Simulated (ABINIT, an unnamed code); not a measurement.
# Mg3Sb2 (P-3m1): zone-centre phonons

Which modes does Mg3Sb2 (P-3m1) have at the zone centre?

Method: DFT LDA, scalar-relativistic, plane waves, HGH norm-conserving pseudopotentials, in ABINIT 10.8.3.

The database entry behind the starting cell differs from later determinations by our own check (about 0.5 % long), so it need not match the best structure at ambient conditions.

## Step 1: Starting point

It takes space group P-3m1 (No. 164, trigonal). The conventional cell has a = 4.504 Å, b = 4.504 Å, c = 7.107 Å, α = 90.00°, β = 90.00°, γ = 120.00°. Nearest to Mg lie 4 Sb at 2.79 to 2.90 Å. Nearest to Mg lie 6 Sb at 3.05 Å. Sb has 7 Mg at 2.79 to 3.05 Å nearest. Farther neighbours are not listed.

Structure file:

```xyz
5
Lattice="4.5039 0.0000 0.0000 -2.2519 3.9005 0.0000 0.0000 0.0000 7.1074" Properties=species:S:1:pos:R:3 pbc="T T T"
Mg    0.0000    2.6003    4.4966
Mg    2.2519    1.3002    2.6108
Mg    0.0000    0.0000    0.0000
Sb    0.0000    2.6003    1.5964
Sb    2.2519    1.3002    5.5110
```

## Step 2: Relaxing the cell and atoms

The harmonic expansion needs vanishing forces, and a free crystal bears no stress, so cell and atoms are brought to rest. Stress is more sensitive to the basis than forces are: the last 3 Ha under the cutoff are smoothed with ecutsm, and the cutoff is raised above that of the later runs.

The starting cell comes from a relaxation made beforehand in the unnamed code (LDA, PseudoDojo NC).

The input, relax.abi:

```
# relaxation
ionmov 2
optcell 2
dilatmx 1.08
ntime 40
tolmxf 1.0d-05
tolvrs 1.0d-14
prtwf 0
prtden 0
chksymtnons 0

# basis, mesh and filling
ecut 38.0
ecutsm 3.0
ixc 7
ngkpt 9 9 4
nshiftk 1
shiftk 0.0 0.0 0.0
istwfk *1
occopt 7
tsmear 0.001
nband 14
nstep 100
diemac 9.0
prtebands 0
prtgsr 0
useylm 1

# cell and atoms
acell 8.511079683 8.511079683 13.43100902
rprim 
    1.0 0.0 0.0
    -0.5 0.8660254038 0.0
    0.0 0.0 1.0
ntypat 2
znucl 12 51
natom 5
typat 1 1 1 2 2
xred 
    1/3 2/3 0.6326630346
    2/3 1/3 0.3673369654
    0.0 0.0 0.0
    1/3 2/3 0.2246112998
    2/3 1/3 0.7753887002
pp_dirpath "./pseudo"
pseudos "Mg.hgh, Sb.hgh"
```

Launch:

```sh
$ OMP_NUM_THREADS=1 mpirun -n 4 abinit relax.abi > relax.log
```

Numbers of over 12 decimals in the logs are rounded to 6 here.

relax.abo, the main output file:

```text
[banners, grids, parts of the stress and lines that vanish by symmetry left out]
- input  file    -> relax.abi
- output file    -> relax.abo
- root for input  files -> relaxi
[...]
Symmetries : space group P-3 m 1 (#164); Bravais hP (primitive hexag.)
[...]
mpw =       11920          nfft =      262440          nkpt =          43
[...]
== DATASET  1 ==================================================================
[...]
cutoff_energies: {ecut:  38.0, pawecutdg:  -1.0, }
[...]
Exchange-correlation functional for the present dataset will be:
  LDA: Perdew-Wang 92 LSD fit to Ceperley-Alder data - ixc=7
[...]
ETOT  1  -13.968395691379    -1.397E+01 3.941E-02 3.951E+02
 ETOT  2  -13.998936478319    -3.054E-02 1.592E-03 6.079E+01
 ETOT  3  -14.000399690766    -1.463E-03 5.034E-03 8.635E-01
 ETOT  4  -14.000427030483    -2.734E-05 4.456E-04 4.446E-02
 ETOT  5  -14.000428135954    -1.105E-06 4.210E-04 1.244E-03
[...]
At SCF step   11       vres2   =  6.59E-15 < tolvrs=  1.00E-14 =>converged.
[...]
sigma(1 1)=  1.52699891E-05  sigma(3 2)=  0.00000000E+00
  sigma(2 2)=  1.52699891E-05  sigma(3 1)=  0.00000000E+00
  sigma(3 3)=  1.06115852E-05  sigma(2 1)=  0.00000000E+00
[...]
convergence: {deltae: -5.116E-13, res2:  6.594E-15, residm:  2.998E-05, diffor: null, }
etotal    :  -1.40004282E+01
[...]
ETOT  1  -14.000445230862    -1.400E+01 1.011E+00 1.763E-02
[...]
At SCF step    9       vres2   =  6.73E-16 < tolvrs=  1.00E-14 =>converged.
[...]
sigma(1 1)=  1.30511622E-05  sigma(3 2)=  0.00000000E+00
  sigma(2 2)=  1.30511622E-05  sigma(3 1)=  0.00000000E+00
  sigma(3 3)=  8.65122191E-06  sigma(2 1)=  0.00000000E+00
[...]
convergence: {deltae: -7.105E-15, res2:  6.729E-16, residm:  4.319E-01, diffor: null, }
etotal    :  -1.40004460E+01
[...]
ETOT  1  -14.000463965140    -1.400E+01 1.502E+01 8.605E-01
[...]
At SCF step   10       vres2   =  1.29E-16 < tolvrs=  1.00E-14 =>converged.
[...]
sigma(1 1)= -7.92151888E-07  sigma(3 2)=  0.00000000E+00
  sigma(2 2)= -7.92151924E-07  sigma(3 1)=  0.00000000E+00
  sigma(3 3)= -3.42333162E-06  sigma(2 1)=  0.00000000E+00
[...]
convergence: {deltae:  8.527E-14, res2:  1.287E-16, residm:  1.070E-02, diffor: null, }
etotal    :  -1.40004968E+01
[...]
ETOT  1  -14.000497295197    -1.400E+01 2.450E-06 5.795E-03
[...]
At SCF step    8       vres2   =  1.19E-15 < tolvrs=  1.00E-14 =>converged.
[...]
sigma(1 1)= -6.54061575E-07  sigma(3 2)=  0.00000000E+00
  sigma(2 2)= -6.54061611E-07  sigma(3 1)=  0.00000000E+00
  sigma(3 3)= -3.16311421E-06  sigma(2 1)=  0.00000000E+00
[...]
convergence: {deltae: -6.573E-14, res2:  1.195E-15, residm:  5.827E-07, diffor: null, }
etotal    :  -1.40004974E+01
[...]
ETOT  1  -14.000464362648    -1.400E+01 2.091E-06 1.546E+00
[...]
sigma(1 1)=  2.22328000E-07  sigma(3 2)=  0.00000000E+00
  sigma(2 2)=  2.22327964E-07  sigma(3 1)=  0.00000000E+00
[...]
convergence: {deltae: -8.349E-14, res2:  6.012E-15, residm:  2.726E-08, diffor: null, }
etotal    :  -1.40005025E+01
[...]
ETOT  1  -14.000502492233    -1.400E+01 2.610E-08 8.657E-05
[...]
convergence: {deltae: -1.013E-13, res2:  7.818E-17, residm:  8.201E-09, diffor: null, }
etotal    :  -1.40005025E+01
[...]
ETOT  1  -14.000502502278    -1.400E+01 7.902E-09 2.756E-05
[...]
convergence: {deltae: -1.688E-13, res2:  2.637E-16, residm:  4.404E-09, diffor: null, }
etotal    :  -1.40005025E+01
[...]
ETOT  1  -14.000502498074    -1.400E+01 3.977E-09 6.431E-04
[...]
convergence: {deltae: -6.040E-14, res2:  3.505E-16, residm:  2.949E-09, diffor: null, }
etotal    :  -1.40005025E+01
[...]
ETOT  1  -14.000502480701    -1.400E+01 7.090E-09 1.706E-03
[...]
convergence: {deltae: -1.688E-13, res2:  3.078E-16, residm:  2.046E-09, diffor: null, }
etotal    :  -1.40005025E+01
[...]
ETOT  1  -14.000502509306    -1.400E+01 2.233E-09 6.950E-04
[...]
convergence: {deltae:  2.256E-13, res2:  3.925E-15, residm:  1.088E-09, diffor: null, }
etotal    :  -1.40005025E+01
[...]
ETOT  1  -14.000502525198    -1.400E+01 9.074E-10 9.658E-05
[...]
convergence: {deltae: -2.327E-13, res2:  2.053E-15, residm:  1.241E-09, diffor: null, }
etotal    :  -1.40005025E+01
[...]
ETOT  1  -14.000502527040    -1.400E+01 1.295E-09 7.045E-05
[...]
At SCF step    7       vres2   =  1.71E-16 < tolvrs=  1.00E-14 =>converged.
[...]
sigma(2 2)=  6.29738069E-09  sigma(3 1)=  0.00000000E+00
  sigma(3 3)=  6.73940706E-08  sigma(2 1)=  0.00000000E+00
[...]
convergence: {deltae:  2.114E-13, res2:  1.706E-16, residm:  9.441E-10, diffor: null, }
etotal    :  -1.40005025E+01
[...]
ETOT  1  -14.000502528336    -1.400E+01 9.242E-10 8.404E-05
[...]
ETOT  6  -14.000502530479    -4.245E-13 9.465E-10 1.922E-13
 ETOT  7  -14.000502530479     2.025E-13 1.191E-09 4.817E-15
 At SCF step    7       vres2   =  4.82E-15 < tolvrs=  1.00E-14 =>converged.
[...]
sigma(1 1)=  3.18110386E-08  sigma(3 2)=  0.00000000E+00
  sigma(2 2)=  3.18110028E-08  sigma(3 1)=  0.00000000E+00
  sigma(3 3)=  4.71610095E-08  sigma(2 1)=  0.00000000E+00
[...]
convergence: {deltae:  2.025E-13, res2:  4.817E-15, residm:  1.191E-09, diffor: null, }
etotal    :  -1.40005025E+01
[...]
At Broyd/MD step  13, gradients are converged :
[...]
sigma(1 1)=  3.18110386E-08  sigma(3 2)=  0.00000000E+00
  sigma(2 2)=  3.18110028E-08  sigma(3 1)=  0.00000000E+00
  sigma(3 3)=  4.71610095E-08  sigma(2 1)=  0.00000000E+00
[...]
- sigma(1 1)=  9.35913068E-04  sigma(3 2)=  0.00000000E+00
- sigma(2 2)=  9.35912013E-04  sigma(3 1)=  0.00000000E+00
- sigma(3 3)=  1.38752480E-03  sigma(2 1)=  0.00000000E+00
[...]
fcart     -1.0157143737E-28 -3.2253263188E-28 -6.2133951446E-06
           strten      3.1811038596E-08  3.1811002751E-08  4.7161009467E-08
================================================================================

[key lines of the parts left out:]
pressure_GPa:  -1.0864E-03
Total energy (etotal) [Ha]= -1.40005025304787E+01
```

It took 12 min on 4 MPI ranks of Arm Neoverse V1, shared host; 46 min of CPU time.

Relaxation path:

```tsv
step	energy less that of the first step (eV)	largest force (eV/Å)	volume (Å³)
1	0.0000	0.0772	124.86
2	-0.0005	0.0698	124.70
3	-0.0019	0.0220	123.77
4	-0.0019	0.0209	123.79
5	-0.0020	0.0010	123.97
6	-0.0020	0.0010	123.97
7	-0.0020	0.0012	123.96
8	-0.0020	0.0010	123.96
9	-0.0020	0.0008	123.96
10	-0.0020	0.0008	123.96
11	-0.0020	0.0007	123.96
12	-0.0020	0.0006	123.96
13	-0.0020	0.0003	123.96
```

```tsv
conventional cell, symmetrised	before	after	change
a (Å)	4.504	4.489	-0.3 %
b (Å)	4.504	4.489	-0.3 %
c (Å)	7.107	7.103	-0.1 %
volume (Å³/atom)	24.97	24.79	-0.7 %
```

The atoms that moved most (Å, as changes of fractional coordinates times the final cell):

```tsv
atom	dx	dy	dz	length
Sb5	0.000	0.000	-0.010	0.010
Sb4	0.000	0.000	0.010	0.010
```

The relaxed structure:

```xyz
5
Lattice="4.4891 0.0000 0.0000 -2.2445 3.8877 0.0000 0.0000 0.0000 7.1031" Properties=species:S:1:pos:R:3 pbc="T T T"
Mg    0.0000    2.5918    4.4924
Mg    2.2445    1.2959    2.6107
Mg    0.0000    0.0000    0.0000
Sb    0.0000    2.5918    1.6055
Sb    2.2445    1.2959    5.4976
```

This step gave:

```
volume per atom   : 24.79 Å³
pressure          : -0.001086 GPa
gap on the k-mesh : 0.2011 eV
```

The volume changes by -0.7 % from the cell with which this run began.

## Step 3: Self-consistent run for the response

The response is built on these wavefunctions, so the potential is converged far more tightly than an energy would need. Occupations are smeared.

The input, gs.abi:

```
# ground state
tolvrs 1.0d-16
prtden 1
prtwf 1

# basis, mesh and filling
ecut 30.0
ixc 7
ngkpt 10 10 4
nshiftk 1
shiftk 0.0 0.0 0.0
istwfk *1
occopt 7
tsmear 0.001
nband 14
nstep 100
diemac 9.0
prtebands 0
prtgsr 0
useylm 1

# cell and atoms
acell 8.483157212 8.483157212 13.42300525
rprim 
    1.0 0.0 0.0
    -0.5 0.8660254038 0.0
    0.0 0.0 1.0
ntypat 2
znucl 12 51
natom 5
typat 1 1 1 2 2
xred 
    1/3 2/3 0.6324528422
    2/3 1/3 0.3675471578
    0.0 0.0 0.0
    1/3 2/3 0.2260267133
    2/3 1/3 0.7739732867
pp_dirpath "./pseudo"
pseudos "Mg.hgh, Sb.hgh"
```

Launch:

```sh
$ OMP_NUM_THREADS=1 mpirun -n 4 abinit gs.abi > gs.log
```

gs.abo, the main output file:

```text
[banners, grids, parts of the stress and lines that vanish by symmetry left out]
- input  file    -> gs.abi
- output file    -> gs.abo
- root for input  files -> gsi
[...]
Symmetries : space group P-3 m 1 (#164); Bravais hP (primitive hexag.)
[...]
mpw =        6621          nfft =      145800          nkpt =          50
[...]
== DATASET  1 ==================================================================
[...]
cutoff_energies: {ecut:  30.0, pawecutdg:  -1.0, }
[...]
Exchange-correlation functional for the present dataset will be:
  LDA: Perdew-Wang 92 LSD fit to Ceperley-Alder data - ixc=7
[...]
ETOT  1  -13.973192963065    -1.397E+01 2.931E-02 2.275E+02
 ETOT  2  -13.999156808709    -2.596E-02 4.902E-03 3.101E+01
 ETOT  3  -14.000491938653    -1.335E-03 5.280E-04 5.306E-01
 ETOT  4  -14.000521873992    -2.994E-05 6.408E-04 2.547E-02
 ETOT  5  -14.000522988400    -1.114E-06 5.055E-04 4.385E-04
[...]
ETOT 11  -14.000523006294     1.048E-13 2.148E-05 2.342E-15
 ETOT 12  -14.000523006294    -2.665E-14 2.121E-05 6.123E-17
 At SCF step   12       vres2   =  6.12E-17 < tolvrs=  1.00E-16 =>converged.
[...]
sigma(1 1)=  1.02962289E-07  sigma(3 2)=  0.00000000E+00
  sigma(2 2)=  1.02962253E-07  sigma(3 1)=  0.00000000E+00
  sigma(3 3)= -7.36086511E-08  sigma(2 1)=  0.00000000E+00
[...]
convergence: {deltae: -2.665E-14, res2:  6.123E-17, residm:  2.121E-05, diffor: null, }
etotal    :  -1.40005230E+01
[...]
sigma(1 1)=  1.02962289E-07  sigma(3 2)=  0.00000000E+00
  sigma(2 2)=  1.02962253E-07  sigma(3 1)=  0.00000000E+00
  sigma(3 3)= -7.36086511E-08  sigma(2 1)=  0.00000000E+00
[...]
- sigma(1 1)=  3.02925512E-03  sigma(3 2)=  0.00000000E+00
- sigma(2 2)=  3.02925407E-03  sigma(3 1)=  0.00000000E+00
- sigma(3 3)= -2.16564128E-03  sigma(2 1)=  0.00000000E+00
[...]
fcart      6.3482148353E-29  1.0995430632E-28 -9.7464474285E-06
           strten      1.0296228886E-07  1.0296225301E-07 -7.3608651121E-08
================================================================================

[key lines of the parts left out:]
pressure_GPa:  -1.2976E-03
```

It took 51 s on 4 MPI ranks.

Read from the output:

| Item | Value |
| --- | --- |
| pressure | -0.001298 GPa |
| gap on the k-mesh | 0.2620 eV |

The cell stands at -0.0013 GPa, close enough for phonons.

## Step 4: Linear response at Γ

At q = 0 one unit cell holds all displacements. The response is solved for single atoms along the cell's directions, and symmetry skips those that follow from others. The crystal is treated as a metal, which screens a static field, so no field response is asked.

The input, dfpt_gamma.abi:

```

# common to the responses
getwfk_filepath "gso_WFK"
kptopt 2
nqpt 1
qpt 0.0 0.0 0.0
asr 0
chneut 0

# displacements
rfphon 1
rfatpol 1 5
rfdir 1 1 1
tolvrs 1.0d-10
prtwf 0

# basis, mesh and filling
ecut 30.0
ixc 7
ngkpt 10 10 4
nshiftk 1
shiftk 0.0 0.0 0.0
istwfk *1
occopt 7
tsmear 0.001
nband 14
nstep 100
diemac 9.0
prtebands 0
prtgsr 0
useylm 1

# cell and atoms
acell 8.483157212 8.483157212 13.42300525
rprim 
    1.0 0.0 0.0
    -0.5 0.8660254038 0.0
    0.0 0.0 1.0
ntypat 2
znucl 12 51
natom 5
typat 1 1 1 2 2
xred 
    1/3 2/3 0.6324528422
    2/3 1/3 0.3675471578
    0.0 0.0 0.0
    1/3 2/3 0.2260267133
    2/3 1/3 0.7739732867
pp_dirpath "./pseudo"
pseudos "Mg.hgh, Sb.hgh"
```

Launch:

```sh
$ OMP_NUM_THREADS=1 mpirun -n 4 abinit dfpt_gamma.abi > dfpt_gamma.log
```

dfpt_gamma.abo, the main output file:

```text
[banners, grids, parts of the stress and lines that vanish by symmetry left out]
- input  file    -> dfpt_gamma.abi
- output file    -> dfpt_gamma.abo
- root for input  files -> dfpt_gammai
[...]
Symmetries : space group P-3 m 1 (#164); Bravais hP (primitive hexag.)
[...]
nfft =      145800          nkpt =         204
[...]
== DATASET  1 ==================================================================
[...]
cutoff_energies: {ecut:  30.0, pawecutdg:  -1.0, }
[...]
Exchange-correlation functional for the present dataset will be:
  LDA: Perdew-Wang 92 LSD fit to Ceperley-Alder data - ixc=7
[...]
Perturbation : displacement of atom   1   along direction   1
[...]
-ETOT  1   4.588710     -1.063E+01 1.426E-01 6.798E+03
 ETOT  2   3.191001     -1.398E+00 5.956E-03 1.037E+02
 ETOT  3   3.172401     -1.860E-02 2.050E-03 4.842E+00
 ETOT  4   3.171579     -8.224E-04 9.179E-05 4.201E-02
 ETOT  5   3.171572     -7.176E-06 7.592E-05 3.547E-04
[...]
At SCF step   10       vres2   =  2.39E-12 < tolvrs=  1.00E-10 =>converged.
[...]
Perturbation : displacement of atom   1   along direction   3
[...]
-ETOT  1   88.745823046283      4.415E+01 1.386E+00 9.567E+05
[...]
At SCF step   11       vres2   =  6.23E-11 < tolvrs=  1.00E-10 =>converged.
[...]
Perturbation : displacement of atom   3   along direction   1
[...]
-ETOT  1   2.160546     -9.006E+00 1.437E-01 5.638E+03
[...]
At SCF step    9       vres2   =  4.95E-11 < tolvrs=  1.00E-10 =>converged.
[...]
Perturbation : displacement of atom   3   along direction   3
[...]
-ETOT  1   24.591338720088     -1.082E+01 1.547E+00 2.780E+05
[...]
At SCF step   11       vres2   =  4.55E-12 < tolvrs=  1.00E-10 =>converged.
[...]
Perturbation : displacement of atom   4   along direction   1
[...]
-ETOT  1   37.288212813086     -1.249E+02 7.738E-01 1.463E+05
[...]
At SCF step   10       vres2   =  2.56E-11 < tolvrs=  1.00E-10 =>converged.
[...]
Perturbation : displacement of atom   4   along direction   3
[...]
-ETOT  1   1138.8551307624      6.850E+02 6.057E+00 1.269E+07
[...]
ETOT 11   8.631046     -4.712E-11 5.849E-09 8.275E-10
 ETOT 12   8.631046      4.042E-11 1.473E-09 2.331E-11
 At SCF step   12       vres2   =  2.33E-11 < tolvrs=  1.00E-10 =>converged.
[...]
Phonon wavevector (reduced coordinates) :  0.00000  0.00000  0.00000
 Phonon energies in Hartree :
[...]
Phonon frequencies in cm-1    :
- -6.127670E-01  7.128910E-01  7.128915E-01  7.669465E+01  7.669465E+01
-  1.187541E+02  1.287694E+02  1.287694E+02  1.466667E+02  2.189006E+02
-  2.226533E+02  2.226533E+02  2.416509E+02  2.416509E+02  2.498018E+02
[...]
fcart      0.0000000000E+00  0.0000000000E+00  0.0000000000E+00
           strten      0.0000000000E+00  0.0000000000E+00  0.0000000000E+00
================================================================================
```

Wall time 9.3 min (4 MPI ranks).

Numbers from this step:

| Property | Result |
| --- | --- |
| largest acoustic frequency at the zone centre before the sum rule | 0.71 cm⁻¹ |
| highest optical zone-centre mode (no LO-TO term) | 249.8 cm⁻¹ |
| lowest optical zone-centre mode | 76.69 cm⁻¹ |

The acoustic modes at Γ come out as far as 0.7 cm⁻¹ from zero, where they should vanish, a small numerical error.

(Continued in part 2 of 3.)

[Host names and launcher messages were left out of these logs when they were recorded.]

[Logs are printed without paths, hosts, clocks, repeated set-up lines and the standing remarks that a program may print on its own settings, such as how far it seeks lower states.]

[Hosts, paths, dates, database ids (printed as entryN), source tags and the programs' standing remarks are cut or masked in the printed files.]
